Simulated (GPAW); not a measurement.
# SnS2 (P-3m1): ε∞ against the local-field cutoff

The size of the dielectric matrix of SnS2 (P-3m1) is raised step by step, on the same bands. x, y and z are the Cartesian axes of the input cell.

Cell: a, b, c = 3.639, 3.639, 5.868 Å (primitive vectors), 3 atoms.

Method: GPAW 26.7.0, PBE, RPA, k-mesh 11×11×6, Lorentzian half width 0.15 eV.

Launch of the response step: `OMP_NUM_THREADS=1 python df.py`. The series took 7.2 min in all, its band step included, on 1 thread of Arm Neoverse V2, with other jobs on the host.

| cutoff (eV) | time of the step (s) | ε∞ along x |
| --- | --- | --- |
| 10 | 21 | 8.9505 |
| 20 | 22 | 8.0663 |
| 40 | 22 | 8.0325 |
| 60 | 23 | 7.9442 |
| 100 | 28 | 7.8369 |
| 150 | 47 | ? |

The number of plane waves grows as cutoff^(3/2); a common extrapolation takes the result as linear in its inverse.

Working, on the rows shown:

| x = cutoff^(−3/2) (eV^−3/2) | y = ε∞ |
| --- | --- |
| 0.0316228 | 8.9505 |
| 0.0111803 | 8.0663 |
| 0.00395285 | 8.0325 |
| 0.00215166 | 7.9442 |
| 0.001 | 7.8369 |

Means: x̄ = 0.0099815, ȳ = 8.1661. Σ(x − x̄)(y − ȳ) = 0.02236, Σ(x − x̄)² = 0.0006481. Slope = 0.02236 / 0.0006481 = 34.49; intercept = ȳ − slope · x̄ = 7.8218. The line misses the rows shown by at most 0.14.

Q: Fill in the last column of the withheld row.

A: At x = 0.00054433 the line gives y = 7.8406. The run gave 7.8165, so the extrapolation is off by 0.024, 2 % of the range in the table. The law describes these rows poorly: it misses even the rows shown by over a tenth of the range.

Refitted with all rows, the slope is 34.76 and the intercept 7.8156. The line reaches 7.816 at infinite cutoff, 0.0 % from the last run, while the last two runs differ by 0.26 %. ε∞ moves in steps as shells of reciprocal vectors enter, so the limit is good only to about the larger of these. The cell comes from an older database entry, whose edges can be off by a per cent or so. Excitons are left out; PBE gaps are as a rule too small. The values come from a sum over the points of one k-mesh and carry its error, which grows as the direct gap shrinks. Spin-orbit coupling is left out.
